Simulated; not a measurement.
Entries from a set of simulations; values are calculated unless marked as measured.

```cif
data_iro3
_symmetry_space_group_name_H-M 'Cmcm'
_symmetry_Int_Tables_number 63
_cell_length_a 7.0245
_cell_length_b 7.1852
_cell_length_c 7.2576
_cell_angle_alpha 90.000
_cell_angle_beta 90.000
_cell_angle_gamma 90.000
_cell_volume 366.30
loop_
_atom_site_label
_atom_site_type_symbol
_atom_site_symmetry_multiplicity
_atom_site_Wyckoff_symbol
_atom_site_fract_x
_atom_site_fract_y
_atom_site_fract_z
_atom_site_occupancy
Ir1 Ir 8 d 0.25000 0.25000 0.50000 1
O1 O 8 e 0.33101 0.00000 0.50000 1
O2 O 8 f 0.50000 0.33356 0.07108 1
O3 O 8 g 0.31884 0.26805 0.75000 1
_calc_subject 'IrO3 (Cmcm): relaxation for a chemical potential'
_calc_method 'plane-wave PAW DFT, PBEsol; relaxation of a reference phase for chemical potentials; PAW set soft_1'
_calc_program 'unnamed code'
_calc_settings 'cutoff 420 eV, 8×8×6 k-mesh, smearing width 0.05 eV, PAW set soft 1'
_calc_cost '1 run, 2.3 min in all on 4 threads of Arm Neoverse V2, shared host (the runs of this entry)'
_calc_notes 'This run has no spin polarisation, although Ir can carry a moment.'
_calc_formation_energy_from_ir_fcc_and_o_o2_molecule '-0.553 eV/atom'
_calc_volume_per_atom_start_and_end '11.62 and 11.45 Å³'
_calc_cell_vectors_at_the_end_lengths '5.024, 5.024, 7.258 Å'
```

[Logs are printed without paths, hosts, clocks, repeated set-up lines and the standing remarks that a program may print on its own settings, such as how far it seeks lower states.]

[Hosts, paths, dates, database ids (printed as entryN), source tags and the programs' standing remarks are cut or masked in the printed files.]
